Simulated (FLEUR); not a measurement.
# HfCo: cost and accuracy of the functional, part 3 of 4

How far do the magnetic results of HfCo hang on the functional?

FLEUR MaX-R8.1; several functionals; all-electron FLAPW, Dirac cores, scalar-relativistic bands.

So far, largest spin moment in the muffin-tin sphere (μB): step 4 (rung 2 (PBE), start ferro +, PBE LAPW, FLEUR) 1.07; step 6 (PBEsol LAPW) 0.998.

**8. Set 4 (revPBE), start ferro +**

Level of this step: revPBE; all-electron FLAPW, Dirac cores, scalar-relativistic bands (FLEUR).

The k list default-1 (kpts.xml, not shown) is a Γ-centred 8×8×8 mesh.

inp.xml

```
<?xml version="1.0" encoding="UTF-8" standalone="no"?>
<fleurInput fleurInputVersion="0.39">
   <comment>
      HfCo
   </comment>
   <calculationSetup>
      <cutoffs Kmax="3.6" Gmax="10.8" GmaxXC="10.8" numbands="0"/>
      <scfLoop itmax="90" minDistance="0.00002" maxIterBroyd="15" imix="Anderson" alpha="0.05" precondParam="0.0" spinf="2.0" sdNocoIR="T"/>
      <coreElectrons ctail="T" frcor="F" kcrel="0" coretail_lmax="0"/>
      <xcFunctional name="rpbe" relativisticCorrections="F"/>
      <magnetism jspins="2"/>
      <soc l_soc="F" theta="0.0" phi="0.0" spav="F"/>
      <expertModes spex="0" secvar="F"/>
      <geometryOptimization l_f="F" forcealpha="1.0" forcemix="BFGS" epsdisp="0.00001" epsforce="0.00001"/>
      <ldaU l_linMix="F" mixParam="0.05" spinf="1.0"/>
   </calculationSetup>
   <cell>
      <bzIntegration valenceElectrons="43.0" mode="hist" fermiSmearingEnergy="0.00183747">
         <kPointListSelection listName="default-1"/>
         <xi:include xmlns:xi="http://www.w3.org/2001/XInclude" href="kpts.xml"> </xi:include>
      </bzIntegration>
      <xi:include xmlns:xi="http://www.w3.org/2001/XInclude" href="sym.xml"> </xi:include>
      <bulkLattice scale="1.0">
         <bravaisMatrix>
            <row-1>    5.9790934582343995     0.0000000000000000     0.0000000000000000</row-1>
            <row-2>    0.0000000000000000     5.9790934582343995     0.0000000000000000</row-2>
            <row-3>    0.0000000000000000     0.0000000000000000     5.9790934582343995</row-3>
         </bravaisMatrix>
      </bulkLattice>
   </cell>
   <atomSpecies>
      <species name="Hafnium (Hf)" element="Hf" atomicNumber="72">
         <mtSphere radius="2.52" gridPoints="833" logIncrement="0.016"/>
         <atomicCutoffs lmax="10" lnonsphr="8"/>
         <electronConfig flipSpins="F">
            <coreConfig>(1s1/2) (2s1/2) (2p1/2) (2p3/2) (3s1/2) (3p1/2) (3p3/2) (4s1/2) (3d3/2) (3d5/2) (4p1/2) (4p3/2) (4d3/2) (4d5/2)</coreConfig>
            <valenceConfig>(5s1/2) (5p1/2) (5p3/2) (6s1/2) (4f5/2) (4f7/2) (5d3/2) (5d5/2)</valenceConfig>
            <stateOccupation state="(5d3/2)" spinUp="0.400000" spinDown="0.400000"/>
            <stateOccupation state="(5d5/2)" spinUp="0.600000" spinDown="0.600000"/>
         </electronConfig>
         <energyParameters s="6" p="6" d="5" f="5"/>
         <lo type="SCLO" l="0" n="5" eDeriv="0"/>
         <lo type="SCLO" l="1" n="5" eDeriv="0"/>
         <lo type="SCLO" l="3" n="4" eDeriv="0"/>
      </species>
      <species name="Cobalt (Co2.000" element="Co" atomicNumber="27">
         <mtSphere radius="2.52" gridPoints="833" logIncrement="0.015"/>
         <atomicCutoffs lmax="10" lnonsphr="8"/>
         <electronConfig flipSpins="F">
            <coreConfig>(1s1/2) (2s1/2) (2p1/2) (2p3/2)</coreConfig>
            <valenceConfig>(3s1/2) (3p1/2) (3p3/2) (4s1/2) (3d3/2) (3d5/2)</valenceConfig>
            <stateOccupation state="(3d3/2)" spinUp="1.5" spinDown="1.3"/>
            <stateOccupation state="(3d5/2)" spinUp="3.0" spinDown="1.2"/>
         </electronConfig>
         <energyParameters s="4" p="4" d="3" f="4"/>
         <lo type="SCLO" l="0" n="3" eDeriv="0"/>
         <lo type="SCLO" l="1" n="3" eDeriv="0"/>
      </species>
   </atomSpecies>
   <atomGroups>
      <atomGroup species="Hafnium (Hf)">
         <relPos label="                   1">1.000/2.000 1.000/2.000 1.000/2.000</relPos>
         <force calculate="T" relaxXYZ="TTT"/>
      </atomGroup>
      <atomGroup species="Cobalt (Co2.000">
         <relPos label="                   2">.0000000000 .0000000000 .0000000000</relPos>
         <force calculate="T" relaxXYZ="TTT"/>
      </atomGroup>
   </atomGroups>
   <output dos="F" band="F" slice="F">
      <bandDOS minEnergy="-.5*Htr" maxEnergy="0.5*Htr" sigma="0.015" storeEVData="T"/>
      <plotting iplot="0" polar="F">
         <plot TwoD="T" vec1="  1.0  0.0  0.0" vec2="  0.0  1.0  0.0" vec3="  0.0  0.0  1.0" zero="  0.0  0.0  0.0" file="plot"/>
      </plotting>
      <moessbauerParams electricFieldGradient="F" isomerShift="F" coreHyperfine="F" valenceHyperfine="F"/>
   </output>
</fleurInput>
```

crystal.txt

```
HfCo
&input film=F cartesian=F /
3.16400000000  0.00000000000  0.00000000000
0.00000000000  3.16400000000  0.00000000000
0.00000000000  0.00000000000  3.16400000000
1.8897261246
1.0 1.0 1.0

2
72 0.50000000000  0.50000000000  0.50000000000
27 0.00000000000  0.00000000000  0.00000000000 : 2.000

&kpt div1=8 div2=8 div3=8 gamma=T /
```

On the command line:

```bash
OMP_NUM_THREADS=1 inpgen -f crystal.txt > inpgen.log  # inp.xml is then edited as shown
OMP_NUM_THREADS=1 mpirun -n 4 fleur_MPI > fleur.log
```

The program printed:

```text
[banner, memory and clock lines left out]
Welcome to FLEUR        (www.flapw.de)
      MaX-Release 8.1          (www.max-centre.eu)

 ========== k-point set info ==========
 Selected k-point list: default-1
 k-point list type: mesh
 0 x 0 x 0
 Number of k points: 36

 [... set-up left out ...]
 Iteration:     1   Distance:      27.84480940 me/bohr^3
 Iteration:     2   Distance:      21.32907116 me/bohr^3
 Iteration:     3   Distance:      16.82832303 me/bohr^3
 Iteration:     4   Distance:      12.79852178 me/bohr^3
 Iteration:     5   Distance:       6.35710239 me/bohr^3
[...]
<sumOfEigenvalues value="   -10027.7119014604">
               <coreElectrons value="-10006.9954940530"/>
               <valenceElectrons value="-20.7164074074"/>
            </sumOfEigenvalues>
         [... left out ...]
            <freeEnergy value="-16491.7924976741"/>
            <extrapolationTo0K value="-16491.7923423819"/>
         </totalEnergy>
         <densityConvergence units="me/bohr^3">
            <chargeDensity spin="1" distance="0.0000006585"/>
            <chargeDensity spin="2" distance="0.0000009176"/>
            <overallChargeDensity distance="0.0000007149"/>
            <spinDensity distance="0.0000014283"/>
         </densityConvergence>
      </iteration>
```

Elapsed: 15 s, on 4 MPI ranks of Intel Xeon 6975P-C (Granite Rapids), shared host; peak memory 0.27 GiB; 59 s of CPU time.

Numbers from this step:

| Quantity | Value |
| --- | --- |
| free energy | -448764.5355 eV |
| program's band gap on this mesh (in a metal only a level spacing) | 0.01014 eV |
| magnetization | 0.9299 μB |
| final state | ferromagnetic, with opposed induced moments |
| largest moment | 1.100 μB |

The largest moment moves by +0.10 μB from set 3, at 1.1 times its CPU time.

**9. Set 4 (revPBE), start antiferro q=(0,1/2,1/2) +-**

The k list default-1 (kpts.xml, not shown) is a Γ-centred 8×4×8 mesh.

inp.xml, as its differences from that of step 8:

```diff
@@ -17,3 +17,3 @@
    <cell>
-      <bzIntegration valenceElectrons="43.0" mode="hist" fermiSmearingEnergy="0.00183747">
+      <bzIntegration valenceElectrons="86.0" mode="hist" fermiSmearingEnergy="0.00183747">
          <kPointListSelection listName="default-1"/>
@@ -25,4 +25,4 @@
             <row-1>    5.9790934582343995     0.0000000000000000     0.0000000000000000</row-1>
-            <row-2>    0.0000000000000000     5.9790934582343995     0.0000000000000000</row-2>
-            <row-3>    0.0000000000000000     0.0000000000000000     5.9790934582343995</row-3>
+            <row-2>    0.0000000000000000    11.9581869164687991     0.0000000000000000</row-2>
+            <row-3>    0.0000000000000000     5.9790934582343995     5.9790934582343995</row-3>
          </bravaisMatrix>
@@ -58,2 +58,15 @@
       </species>
+      <species name="Cobalt (Co-2.000" element="Co" atomicNumber="27">
+         <mtSphere radius="2.52" gridPoints="833" logIncrement="0.015"/>
+         <atomicCutoffs lmax="10" lnonsphr="8"/>
+         <electronConfig flipSpins="F">
+            <coreConfig>(1s1/2) (2s1/2) (2p1/2) (2p3/2)</coreConfig>
+            <valenceConfig>(3s1/2) (3p1/2) (3p3/2) (4s1/2) (3d3/2) (3d5/2)</valenceConfig>
+            <stateOccupation state="(3d3/2)" spinUp="1.3" spinDown="1.5"/>
+            <stateOccupation state="(3d5/2)" spinUp="1.2" spinDown="3.0"/>
+         </electronConfig>
+         <energyParameters s="4" p="4" d="3" f="4"/>
+         <lo type="SCLO" l="0" n="3" eDeriv="0"/>
+         <lo type="SCLO" l="1" n="3" eDeriv="0"/>
+      </species>
    </atomSpecies>
@@ -61,3 +74,4 @@
       <atomGroup species="Hafnium (Hf)">
-         <relPos label="                   1">1.000/2.000 1.000/2.000 1.000/2.000</relPos>
+         <relPos label="                   1">1.000/2.000 .0000000000 1.000/2.000</relPos>
+         <relPos label="                   2">1.000/2.000 1.000/2.000 1.000/2.000</relPos>
          <force calculate="T" relaxXYZ="TTT"/>
@@ -65,3 +79,7 @@
       <atomGroup species="Cobalt (Co2.000">
-         <relPos label="                   2">.0000000000 .0000000000 .0000000000</relPos>
+         <relPos label="                   3">.0000000000 .0000000000 .0000000000</relPos>
+         <force calculate="T" relaxXYZ="TTT"/>
+      </atomGroup>
+      <atomGroup species="Cobalt (Co-2.000">
+         <relPos label="                   4">.0000000000 1.000/2.000 .0000000000</relPos>
          <force calculate="T" relaxXYZ="TTT"/>
```

crystal.txt

```
HfCo
&input film=F cartesian=F /
3.16400000000  0.00000000000  0.00000000000
0.00000000000  6.32800000000  0.00000000000
0.00000000000  3.16400000000  3.16400000000
1.8897261246
1.0 1.0 1.0

4
72 0.50000000000  0.00000000000  0.50000000000
72 0.50000000000  0.50000000000  0.50000000000
27 0.00000000000  0.00000000000  0.00000000000 : 2.000
27 0.00000000000  0.50000000000  0.00000000000 : -2.000

&kpt div1=8 div2=4 div3=8 gamma=T /
```

The program printed:

```text
[banner, memory and clock lines left out]
Welcome to FLEUR        (www.flapw.de)
      MaX-Release 8.1          (www.max-centre.eu)

 ========== k-point set info ==========
 Selected k-point list: default-1
 k-point list type: mesh
 0 x 0 x 0
 Number of k points: 68

 [... set-up left out ...]
 Iteration:     1   Distance:      28.75820166 me/bohr^3
 Iteration:     2   Distance:      22.02715074 me/bohr^3
 Iteration:     3   Distance:      16.85344995 me/bohr^3
 Iteration:     4   Distance:      13.14687115 me/bohr^3
 Iteration:     5   Distance:       6.15137827 me/bohr^3
[...]
<sumOfEigenvalues value="   -20055.3762918640">
               <coreElectrons value="-20014.0436314522"/>
               <valenceElectrons value="-41.3326604118"/>
            </sumOfEigenvalues>
         [... left out ...]
            <freeEnergy value="-32983.5810797671"/>
            <extrapolationTo0K value="-32983.5802848603"/>
         </totalEnergy>
         <densityConvergence units="me/bohr^3">
            <chargeDensity spin="1" distance="0.0000079868"/>
            <chargeDensity spin="2" distance="0.0000126023"/>
            <overallChargeDensity distance="0.0000098489"/>
            <spinDensity distance="0.0000186604"/>
         </densityConvergence>
      </iteration>
```

Elapsed: 3.7 min, on 4 MPI ranks; peak memory 0.44 GiB.

Numbers from this step:

```
free energy                                                       : -897528.9645 eV
program's band gap on this mesh (in a metal only a level spacing) : 4.30e-6 eV
magnetization                                                     : 0 μB
final state                                                       : antiferromagnetic
largest moment                                                    : 0.6791 μB
```

This start lies +53.3 meV a seeded atom from the first, a change of +39.6 meV since set 3; its largest moment is 0.679 μB.

**10. Set 5 (Wu-Cohen GGA), start ferro +**

The k list default-1 (kpts.xml, not shown) is a Γ-centred 8×8×8 mesh.

inp.xml, as its differences from that of step 9:

```diff
@@ -9,3 +9,3 @@
       <coreElectrons ctail="T" frcor="F" kcrel="0" coretail_lmax="0"/>
-      <xcFunctional name="rpbe" relativisticCorrections="F"/>
+      <xcFunctional name="wc" relativisticCorrections="F"/>
       <magnetism jspins="2"/>
@@ -17,3 +17,3 @@
    <cell>
-      <bzIntegration valenceElectrons="86.0" mode="hist" fermiSmearingEnergy="0.00183747">
+      <bzIntegration valenceElectrons="43.0" mode="hist" fermiSmearingEnergy="0.00183747">
          <kPointListSelection listName="default-1"/>
@@ -25,4 +25,4 @@
             <row-1>    5.9790934582343995     0.0000000000000000     0.0000000000000000</row-1>
-            <row-2>    0.0000000000000000    11.9581869164687991     0.0000000000000000</row-2>
-            <row-3>    0.0000000000000000     5.9790934582343995     5.9790934582343995</row-3>
+            <row-2>    0.0000000000000000     5.9790934582343995     0.0000000000000000</row-2>
+            <row-3>    0.0000000000000000     0.0000000000000000     5.9790934582343995</row-3>
          </bravaisMatrix>
@@ -58,15 +58,2 @@
       </species>
-      <species name="Cobalt (Co-2.000" element="Co" atomicNumber="27">
-         <mtSphere radius="2.52" gridPoints="833" logIncrement="0.015"/>
-         <atomicCutoffs lmax="10" lnonsphr="8"/>
-         <electronConfig flipSpins="F">
-            <coreConfig>(1s1/2) (2s1/2) (2p1/2) (2p3/2)</coreConfig>
-            <valenceConfig>(3s1/2) (3p1/2) (3p3/2) (4s1/2) (3d3/2) (3d5/2)</valenceConfig>
-            <stateOccupation state="(3d3/2)" spinUp="1.3" spinDown="1.5"/>
-            <stateOccupation state="(3d5/2)" spinUp="1.2" spinDown="3.0"/>
-         </electronConfig>
-         <energyParameters s="4" p="4" d="3" f="4"/>
-         <lo type="SCLO" l="0" n="3" eDeriv="0"/>
-         <lo type="SCLO" l="1" n="3" eDeriv="0"/>
-      </species>
    </atomSpecies>
@@ -74,4 +61,3 @@
       <atomGroup species="Hafnium (Hf)">
-         <relPos label="                   1">1.000/2.000 .0000000000 1.000/2.000</relPos>
-         <relPos label="                   2">1.000/2.000 1.000/2.000 1.000/2.000</relPos>
+         <relPos label="                   1">1.000/2.000 1.000/2.000 1.000/2.000</relPos>
          <force calculate="T" relaxXYZ="TTT"/>
@@ -79,7 +65,3 @@
       <atomGroup species="Cobalt (Co2.000">
-         <relPos label="                   3">.0000000000 .0000000000 .0000000000</relPos>
-         <force calculate="T" relaxXYZ="TTT"/>
-      </atomGroup>
-      <atomGroup species="Cobalt (Co-2.000">
-         <relPos label="                   4">.0000000000 1.000/2.000 .0000000000</relPos>
+         <relPos label="                   2">.0000000000 .0000000000 .0000000000</relPos>
          <force calculate="T" relaxXYZ="TTT"/>
```

crystal.txt

```
HfCo
&input film=F cartesian=F /
3.16400000000  0.00000000000  0.00000000000
0.00000000000  3.16400000000  0.00000000000
0.00000000000  0.00000000000  3.16400000000
1.8897261246
1.0 1.0 1.0

2
72 0.50000000000  0.50000000000  0.50000000000
27 0.00000000000  0.00000000000  0.00000000000 : 2.000

&kpt div1=8 div2=8 div3=8 gamma=T /
```

The program printed:

```text
[banner, memory and clock lines left out]
Welcome to FLEUR        (www.flapw.de)
      MaX-Release 8.1          (www.max-centre.eu)

 ========== k-point set info ==========
 Selected k-point list: default-1
 k-point list type: mesh
 0 x 0 x 0
 Number of k points: 36

 [... set-up left out ...]
 Iteration:     1   Distance:      29.18206632 me/bohr^3
 Iteration:     2   Distance:      22.17302366 me/bohr^3
 Iteration:     3   Distance:      17.40153167 me/bohr^3
 Iteration:     4   Distance:      13.62029281 me/bohr^3
 Iteration:     5   Distance:       6.58825223 me/bohr^3
[...]
<sumOfEigenvalues value="   -10027.4088621458">
               <coreElectrons value="-10006.4645946451"/>
               <valenceElectrons value="-20.9442675007"/>
            </sumOfEigenvalues>
         [... left out ...]
            <freeEnergy value="-16489.8557581822"/>
            <extrapolationTo0K value="-16489.8555603248"/>
         </totalEnergy>
         <densityConvergence units="me/bohr^3">
            <chargeDensity spin="1" distance="0.0000054642"/>
            <chargeDensity spin="2" distance="0.0000045523"/>
            <overallChargeDensity distance="0.0000037475"/>
            <spinDensity distance="0.0000093336"/>
         </densityConvergence>
      </iteration>
```

Run time: 15 s. Hardware: 4 MPI ranks; peak memory 0.26 GiB; 57 s of CPU time.

Numbers from this step:

```yaml
free_energy: -448711.8342 eV
program_s_band_gap_on_this_mesh_in_a_metal_only_a_level_spacing: 0.007933 eV
magnetization: 0.8905 μB
final_state: ferromagnetic, with opposed induced moments
largest_moment: 1.009 μB
```

The largest moment moves by -0.09 μB from set 4, at 0.98 times its CPU time.

**11. Set 5 (Wu-Cohen GGA), start antiferro q=(0,1/2,1/2) +-**

The k list default-1 (kpts.xml, not shown) is a Γ-centred 8×4×8 mesh.

inp.xml, as its differences from that of step 10:

```diff
@@ -17,3 +17,3 @@
    <cell>
-      <bzIntegration valenceElectrons="43.0" mode="hist" fermiSmearingEnergy="0.00183747">
+      <bzIntegration valenceElectrons="86.0" mode="hist" fermiSmearingEnergy="0.00183747">
          <kPointListSelection listName="default-1"/>
@@ -25,4 +25,4 @@
             <row-1>    5.9790934582343995     0.0000000000000000     0.0000000000000000</row-1>
-            <row-2>    0.0000000000000000     5.9790934582343995     0.0000000000000000</row-2>
-            <row-3>    0.0000000000000000     0.0000000000000000     5.9790934582343995</row-3>
+            <row-2>    0.0000000000000000    11.9581869164687991     0.0000000000000000</row-2>
+            <row-3>    0.0000000000000000     5.9790934582343995     5.9790934582343995</row-3>
          </bravaisMatrix>
@@ -58,2 +58,15 @@
       </species>
+      <species name="Cobalt (Co-2.000" element="Co" atomicNumber="27">
+         <mtSphere radius="2.52" gridPoints="833" logIncrement="0.015"/>
+         <atomicCutoffs lmax="10" lnonsphr="8"/>
+         <electronConfig flipSpins="F">
+            <coreConfig>(1s1/2) (2s1/2) (2p1/2) (2p3/2)</coreConfig>
+            <valenceConfig>(3s1/2) (3p1/2) (3p3/2) (4s1/2) (3d3/2) (3d5/2)</valenceConfig>
+            <stateOccupation state="(3d3/2)" spinUp="1.3" spinDown="1.5"/>
+            <stateOccupation state="(3d5/2)" spinUp="1.2" spinDown="3.0"/>
+         </electronConfig>
+         <energyParameters s="4" p="4" d="3" f="4"/>
+         <lo type="SCLO" l="0" n="3" eDeriv="0"/>
+         <lo type="SCLO" l="1" n="3" eDeriv="0"/>
+      </species>
    </atomSpecies>
@@ -61,3 +74,4 @@
       <atomGroup species="Hafnium (Hf)">
-         <relPos label="                   1">1.000/2.000 1.000/2.000 1.000/2.000</relPos>
+         <relPos label="                   1">1.000/2.000 .0000000000 1.000/2.000</relPos>
+         <relPos label="                   2">1.000/2.000 1.000/2.000 1.000/2.000</relPos>
          <force calculate="T" relaxXYZ="TTT"/>
@@ -65,3 +79,7 @@
       <atomGroup species="Cobalt (Co2.000">
-         <relPos label="                   2">.0000000000 .0000000000 .0000000000</relPos>
+         <relPos label="                   3">.0000000000 .0000000000 .0000000000</relPos>
+         <force calculate="T" relaxXYZ="TTT"/>
+      </atomGroup>
+      <atomGroup species="Cobalt (Co-2.000">
+         <relPos label="                   4">.0000000000 1.000/2.000 .0000000000</relPos>
          <force calculate="T" relaxXYZ="TTT"/>
```

crystal.txt

```
HfCo
&input film=F cartesian=F /
3.16400000000  0.00000000000  0.00000000000
0.00000000000  6.32800000000  0.00000000000
0.00000000000  3.16400000000  3.16400000000
1.8897261246
1.0 1.0 1.0

4
72 0.50000000000  0.00000000000  0.50000000000
72 0.50000000000  0.50000000000  0.50000000000
27 0.00000000000  0.00000000000  0.00000000000 : 2.000
27 0.00000000000  0.50000000000  0.00000000000 : -2.000

&kpt div1=8 div2=4 div3=8 gamma=T /
```

The program printed:

```text
[banner, memory and clock lines left out]
Welcome to FLEUR        (www.flapw.de)
      MaX-Release 8.1          (www.max-centre.eu)

 ========== k-point set info ==========
 Selected k-point list: default-1
 k-point list type: mesh
 0 x 0 x 0
 Number of k points: 68

 [... set-up left out ...]
 Iteration:     1   Distance:      29.74121167 me/bohr^3
 Iteration:     2   Distance:      23.08973136 me/bohr^3
 Iteration:     3   Distance:      17.37998111 me/bohr^3
 Iteration:     4   Distance:      14.97954448 me/bohr^3
 Iteration:     5   Distance:       7.75574421 me/bohr^3
[...]
<sumOfEigenvalues value="   -20054.8678668996">
               <coreElectrons value="-20013.0678212891"/>
               <valenceElectrons value="-41.8000456105"/>
            </sumOfEigenvalues>
         [... left out ...]
            <freeEnergy value="-32979.7100790724"/>
            <extrapolationTo0K value="-32979.7093695615"/>
         </totalEnergy>
         <densityConvergence units="me/bohr^3">
            <chargeDensity spin="1" distance="0.0000085408"/>
            <chargeDensity spin="2" distance="0.0000086803"/>
            <overallChargeDensity distance="0.0000112285"/>
            <spinDensity distance="0.0000130578"/>
         </densityConvergence>
      </iteration>
```

The job ended after 3.6 min (4 MPI ranks; peak memory 0.45 GiB).

Read from the output:

```yaml
free_energy: -897423.6292 eV
program_s_band_gap_on_this_mesh_in_a_metal_only_a_level_spacing: 6.86e-8 eV
final_state: non-magnetic
```

This start lies +19.6 meV a seeded atom from the first, a change of -33.7 meV since set 4; its moments have collapsed.

(Part 3 of 4 ends here.)

[Logs and program files are shortened in this print: banners, set-up blocks, solver, clock and traceback lines can be left out without a mark of their own.]

[Logs are printed without paths, hosts, clocks, repeated set-up lines and the standing remarks that a program may print on its own settings, such as how far it seeks lower states.]

[Hosts, paths, dates, database ids (printed as entryN), source tags and the programs' standing remarks are cut or masked in the printed files.]

[Where a cell is said to come from a database of computed structures, the database is the Materials Project.]
